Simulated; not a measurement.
# Optical response of a layer of Te2Pd (model structure), part 2 of 2

Wanted: the polarisability per area and the absorbance of a Te2Pd (model structure) sheet. The cell was made here by substitution or stacking, whether or not such a phase is known.

DFT, PBE, plane-wave PAW, default files, scalar-relativistic, independent-particle optical response without local fields.

So far. Step 3 (Ground state and bands): There is a gap, 0.25 eV on the path, so no carriers' term is needed. The cell is left with forces up to 0.01 eV/Å after its relaxation.

## Step 4: Spectrum

With the density converged, the vertical transitions are summed over the zone.

This step: DFT, PBE, plane-wave PAW, default files, scalar-relativistic, independent-particle optical response without local fields.

Contents of input.yaml:

```yaml
crystal:
  lattice:
    - [4.0225367928, 2.9e-09, 0.0]
    - [-2.0112683989, 3.4836190488, 0.0]
    - [0.0, 0.0, 17.77]
  atoms:
    - { symbol: Te, position: [0.0, 0.0, 0.5778781321] }
    - { symbol: Te, position: [0.6666666667, 0.3333333333, 0.4221218679] }
    - { symbol: Pd, position: [0.3333333333, 0.6666666667, 0.5] }
kpoints:
  mp_grid: { grid: [8, 8, 1] }
scf:
  occupations: { method: gaussian, width: 0.02 }
hamiltonian:
  xc: pbe
  pseudopotentials: { kind: paw }
output:
  optics:
    e_range: [0, 10]
    de: 0.05
    sigma: 0.1
    nscf_kmesh: { grid: [15, 15, 1] }
    bands: { spectra_wanted_up_to: 10 }
```

On the command line:

```sh
dft run input.yaml --threads 4 --pin off --max-ram 8192MiB --backend cpu --events-out ev --progress --plain --runs-dir out
```

Numbers of over 12 decimals in the logs are rounded to 6 here.

What it wrote:

```text
[...]
Crystal: 3 atoms, lattice volume = 249.011 Å³
Basis set: ecut = 420 eV, 4895 PW (Γ)
Bands: 30, of which v1, the nominal top of the filled ones, is band 25 counted from 1 (24 counted from 0)
Symmetry: 12 space group operations
[...]
k-points: 10 of 64
[...]
SCF iter   1: F=—  HF=-20933.497625 eV  |F-HF|=—  |Δ(HF+E_count)|=         —  Δρ=2.46e-3  dr2=2.69e-2  ethr=1.77e-3  ⟨swp⟩=9.9  Hψ=1560  notcnv=0
[...]
SCF iter  10: F=-20933.495560 eV  HF=-20933.495560 eV  |F-HF|=3.64e-12  |Δ(HF+E_count)|=  4.00e-11  Δρ=3.26e-8  dr2=3.16e-12  ethr=1.00e-12  ⟨swp⟩=9.6  Hψ=1141  notcnv=0
SCF 1 converged in 10 iterations: F = -20933.495560 eV  dr2 = 3.16e-12
[...]
output.optics: what the bands over the 55 summed would add to eps1, eps2 and the energy-loss function is held between a lower and an upper bound (10 Lanczos steps). eps1, eps2 and their loss function (loss_summed_bands) are given on every row as the summed bands alone make them. Along an axis, on a row where the two bounds hold the loss function to about 1 % of the greater of itself and 0.5 % of |1/eps|, its cell (loss_completed) is given, with the completed eps1 and eps2 that it is formed of (a cell that is left empty reads nan in the table and null in the record). The two bounds hold it so along every axis on all 201 rows up to 10.000 eV. [rest of the remark cut]
SCF converged after 10 iterations
Free energy (F): -20933.495560 eV
[...]
Internal energy: -20933.495560 eV  (E = F + TS)
E sigma→0 (E₀):  -20933.495560 eV
Fermi energy:    0.643094 eV
[...]
--- Band table (eV; the first three rows and the last of 10) ---
  k-point 0: bands = [... 21 lower, -1.4872, -0.2090, 0.4934, 0.4934, 2.1538, 2.1538, 4.3049, 4.5661, ... 1 higher]
  k-point 1: bands = [... 21 lower, -1.6543, -0.2031, 0.0561, 0.2642, 1.3506, 2.0379, 4.5941, 4.8830, ... 1 higher]
  k-point 2: bands = [... 21 lower, -2.0948, -1.1168, -0.3773, -0.0714, 0.8069, 1.9473, 4.7803, 5.2996, ... 1 higher]
  k-point 9: bands = [... 21 lower, -2.7148, -2.1554, -1.4239, -1.3553, 0.9653, 1.2888, 5.4338, 6.6583, ... 1 higher]
```

Run time: 28 s. Hardware: 4 threads of Intel Xeon Platinum 8259CL at 2.50GHz (Skylake/Cascade Lake), shared host; peak memory 1.3 GiB.

Read-outs, printed or worked out from the files:

| Quantity | Value |
| --- | --- |
| static polarisability along x | 22.61 Å |
| onset (0.5 % absorbance, or the direct gap if higher) | 0.5666 eV |
| strongest absorbance peak | 1.031 eV |
| peak absorbance | 18.15 % |
| least direct gap on the mesh | 0.5666 eV |
| bands summed | 55 |
| spectra valid up to | 14.47 eV |
| program's estimate of the k-sum error in Im epsilon | 0.06 % |
| electrons in the f-sum | 19.53 |

The absorbance of the free sheet, E ∥ x or y has structure finer than the step of the table below, so its rows give means over 0.25 eV, whole bins alone (the curve runs from 0 to 10 eV). Peaks (eV: height): 1.050: 18.1, 2.250: 11.7, 3.000: 12.4, 5.650: 15.0, 6.150: 12.6, 8.750: 9.79, 9.800: 11.8.

Table of absorbance of the free sheet, E ∥ x or y by photon energy; means over each step:

photon energy (eV), absorbance of the free sheet, E ∥ x or y (%) and a bar:
```
     0.25        0.0 
     0.50        2.8 #####
     0.75       11.0 ###################
     1.00       17.0 ##############################
     1.25       14.0 #########################
     1.50       11.6 ####################
     1.75       11.3 ####################
     2.00        9.4 #################
     2.25       11.1 ####################
     2.50       10.2 ##################
     2.75        8.2 ###############
     3.00       11.3 ####################
     3.25        4.8 #########
     3.50        2.7 #####
     3.75        3.1 ######
     4.00        5.1 #########
     4.25        5.6 ##########
     4.50        2.2 ####
     4.75        3.9 #######
     5.00        6.4 ###########
     5.25       11.2 ####################
     5.50       13.5 ########################
     5.75       13.0 #######################
     6.00       11.0 ####################
     6.25       11.3 ####################
     6.50        9.3 ################
     6.75        8.9 ################
     7.00        9.4 #################
     7.25        7.7 ##############
     7.50        6.7 ############
     7.75        6.6 ############
     8.00        6.0 ###########
     8.25        6.3 ###########
     8.50        7.9 ##############
     8.75        9.4 #################
     9.00        8.0 ##############
     9.25        7.8 ##############
     9.50       10.2 ##################
     9.75       11.5 ####################
```

Table of Im polarisability per area, E ∥ x or y by photon energy; read off at these points:

photon energy (eV), Im polarisability per area, E ∥ x or y (Å) and a bar:
```
    0.250        0.0 
    0.500        5.6 #####
    0.750       25.1 ######################
    1.000       34.8 ##############################
    1.250       20.5 ##################
    1.500       13.2 ###########
    1.750       11.5 ##########
    2.000        7.9 #######
    2.250        9.2 ########
    2.500        7.6 #######
    2.750        4.8 ####
    3.000        7.5 ######
    3.250        2.0 ##
    3.500        1.3 #
    3.750        1.3 #
    4.000        1.9 ##
    4.250        2.4 ##
    4.500        0.7 #
    4.750        1.3 #
    5.000        2.1 ##
    5.250        4.0 ###
    5.500        4.4 ####
    5.650        4.9 ####
    5.750        4.1 ####
    6.000        3.1 ###
    6.250        3.2 ###
    6.500        2.5 ##
    6.750        2.2 ##
    7.000        2.4 ##
    7.250        1.8 ##
    7.500        1.5 #
    7.750        1.5 #
    8.000        1.2 #
    8.250        1.2 #
    8.500        1.6 #
    8.750        2.0 ##
    9.000        1.5 #
    9.250        1.4 #
    9.500        1.9 ##
    9.750        2.1 ##
   10.000        1.5 #
```

The Re polarisability per area, E ∥ x or y by photon energy:

```
photon energy (eV)  Re polarisability per area, E ∥ x or y (Å)
              0.00                                        22.6
              0.25                                        24.5
              0.50                                        37.1
              0.75                                        24.8
              1.00                                        9.29
              1.25                                       -4.70
              1.50                                       -1.47
              1.75                                       -4.48
              2.00                                       -2.22
              2.25                                       -1.72
              2.50                                       -3.62
              2.75                                       -2.10
              3.00                                       -2.83
              3.25                                       -4.87
              3.50                                       -2.00
              3.75                                      -0.627
              4.00                                       0.195
              4.25                                       -1.48
              4.50                                      0.0837
              4.75                                        1.35
              5.00                                        1.92
              5.25                                        1.90
              5.50                                       0.785
              5.75                                       -1.22
              6.00                                      -0.464
              6.25                                       -1.41
              6.50                                       -1.27
              6.75                                      -0.938
              7.00                                       -1.22
              7.25                                       -1.42
              7.50                                      -0.943
              7.75                                      -0.939
              8.00                                      -0.512
              8.25                                      -0.461
              8.50                                     -0.0896
              8.75                                      -0.520
              9.00                                      -0.664
              9.25                                      -0.341
              9.50                                      -0.292
              9.75                                      -0.816
             10.00                                       -1.35
```

## Step 5: Outcome

```json
{
 "gap on the path": "0.247 eV",
 "least direct gap on the path": "0.567 eV",
 "static polarisability along x": "22.6 Å",
 "onset (0.5 % absorbance, or the direct gap if higher)": "0.567 eV",
 "strongest absorbance peak": "1.03 eV",
 "peak absorbance": "18.1 %"
}
```

What this shows: At this level (PBE, independent particles) the Te2Pd sheet has a static in-plane polarisability of 22.61 Å and absorbs 11.7 % of green light at normal incidence. The gap is indirect (0.25 eV), so absorption without phonons can begin only at the direct gap of 0.57 eV. Lines 0.1 eV wide carry a tail of absorption under the direct gap, past the threshold already at 0.45 eV. In the base run the highest peak of the absorbance is 18.1 % of normally incident light, at 1.03 eV (E ∥ x, up to 10 eV). Excitons and phonon-assisted transitions are missing, and so are local fields; PBE gaps are as a rule too small, which pulls the onset down and the polarisability up. In the base run ε includes the program's bounded estimate of what the bands above those summed add. Spin-orbit coupling is left out although heavy atoms are present. In the base run the cell is 17.8 Å high, and the in-plane polarisability is (ε − 1) times that height over 4π; a run in another cell uses its own height.

[Logs are printed without paths, hosts, clocks, repeated set-up lines and the standing remarks that a program may print on its own settings, such as how far it seeks lower states.]

[Hosts, paths, dates, database ids (printed as entryN), source tags and the programs' standing remarks are cut or masked in the printed files.]
